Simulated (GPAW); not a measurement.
Computed O K edges (GPAW, PBE, full core hole (charged cell), supercells with 5.4 to 5.7 Å between holes, Gaussian full width 0.9 eV up to 4 eV, rising linearly to 3.5 eV at 25 eV) of these absorbers are given in random order:
A. BaTiO3 (P4/mmm): 2 Ti at 2.00 Å (linear, site symmetry mmm)
B. TiO2 (Anatase, I4_1/amd): 2 Ti at 1.93 Å and 1 Ti at 1.98 Å (distorted T-shaped, site symmetry 2mm)

Energy from 528.4 eV of photon energy (total-energy differences plus the lowest empty eigenvalue of the charged cell, less 8.9 eV, the free-atom term for the hole's spin); mean of 1 over the first 20 eV. Such values are good to a few eV.

| E (eV) | spectrum 1 | spectrum 2 |
| --- | --- | --- |
| -2.0 | 0.00 | 0.00 |
| -1.0 | 0.00 | 0.00 |
| 0.0 | 0.00 | 0.08 |
| 1.0 | 0.61 | 1.04 |
| 2.0 | 1.79 | 0.79 |
| 3.0 | 0.53 | 0.82 |
| 4.0 | 2.10 | 0.79 |
| 5.0 | 1.65 | 1.40 |
| 6.0 | 0.28 | 1.38 |
| 7.0 | 0.12 | 1.52 |
| 8.0 | 0.33 | 0.69 |
| 9.0 | 0.74 | 0.25 |
| 10.0 | 1.05 | 0.42 |
| 11.0 | 0.97 | 0.93 |
| 12.0 | 0.79 | 1.53 |
| 13.0 | 0.92 | 1.67 |
| 14.0 | 1.32 | 1.40 |
| 15.0 | 1.79 | 1.27 |
| 16.0 | 1.79 | 1.12 |
| 17.0 | 1.25 | 0.92 |
| 18.0 | 0.73 | 0.85 |
| 19.0 | 0.56 | 0.76 |
| 20.0 | 0.65 | 0.58 |
| 21.0 | 0.82 | 0.45 |
| 22.0 | 0.94 | 0.42 |
| 23.0 | 0.94 | 0.45 |
| 24.0 | 0.85 | 0.48 |
| 25.0 | 0.75 | 0.52 |
| 26.0 | 0.65 | 0.58 |
| 27.0 | 0.58 | 0.66 |
| 28.0 | 0.58 | 0.75 |
| 29.0 | 0.63 | 0.86 |
| 30.0 | 0.71 | 0.97 |
| 31.0 | 0.80 | 1.06 |
| 32.0 | 0.89 | 1.13 |

Which spectrum belongs to which crystal?

Spectrum 1 is B (rising edge 529.4 eV, maxima 1.3 eV (2.00) and 3.7 eV (2.16) above its zero). Spectrum 2 is A (rising edge 529.1 eV, maxima 1.3 eV (1.26), 6.7 eV (1.57) and 12.7 eV (1.70) above its zero). After the best relative shift (up to 4 eV allowed) the shapes differ by 52 % r.m.s. (of the curve's own r.m.s. level). Between 0 and 20 eV on the axis shown, they part most near 6.8 eV, where BaTiO3 (P4/mmm) is higher by 1.5. The rising edges span 0.3 eV, lowest for BaTiO3 (P4/mmm).

 Lifetime broadening is put in by hand, and intensities beyond about 20 eV depend on it. Meshes are coarse enough for small ripples in BaTiO3 (P4/mmm) and TiO2 (Anatase, I4_1/amd). All cells keep the holes under 6.5 Å apart, so shapes are probably not fully converged. BaTiO3 (P4/mmm) has several inequivalent sites of the absorber; only the listed one is shown, while a measurement adds them all. The structures are entries of the Crystallography Open Database, used as given.

Measured cost of this study's runs, whether or not they are used above (GPAW, PBE, cutoff 500 eV), on shared hosts:

| run | formula | atoms | k-mesh | spectrum's k-mesh | empty bands | core hole | hardware | wall time |
| --- | --- | --- | --- | --- | --- | --- | --- | --- |
| SCF | TiO2 | 6 | 9×9×9 | – | – | – | 1 thread of Arm Neoverse V2 | 5.5 min |
| SCF | TiO2 | 12 | 4×4×4 | – | – | – | 1 thread of Arm Neoverse V2 | 4.2 min |
| core-level spectrum | TiO2 | 12 | 4×4×4 | 5×4×5 | 104 | FCH | 1 thread of Arm Neoverse V2 | 12 min |
| SCF | BaTiO3 | 5 | 6×6×6 | – | – | – | 4 MPI ranks of Arm Neoverse V2 | 15 s |
| SCF | BaTiO3 | 10 | 5×5×5 | – | – | – | 4 MPI ranks of Arm Neoverse V2 | 53 s |
| core-level spectrum | BaTiO3 | 10 | 5×5×5 | 6×6×6 | 90 | FCH | 4 MPI ranks of Arm Neoverse V2 | 3.4 min |

[Hosts, paths, dates, database ids (printed as entryN), source tags and the programs' standing remarks are cut or masked in the printed files.]
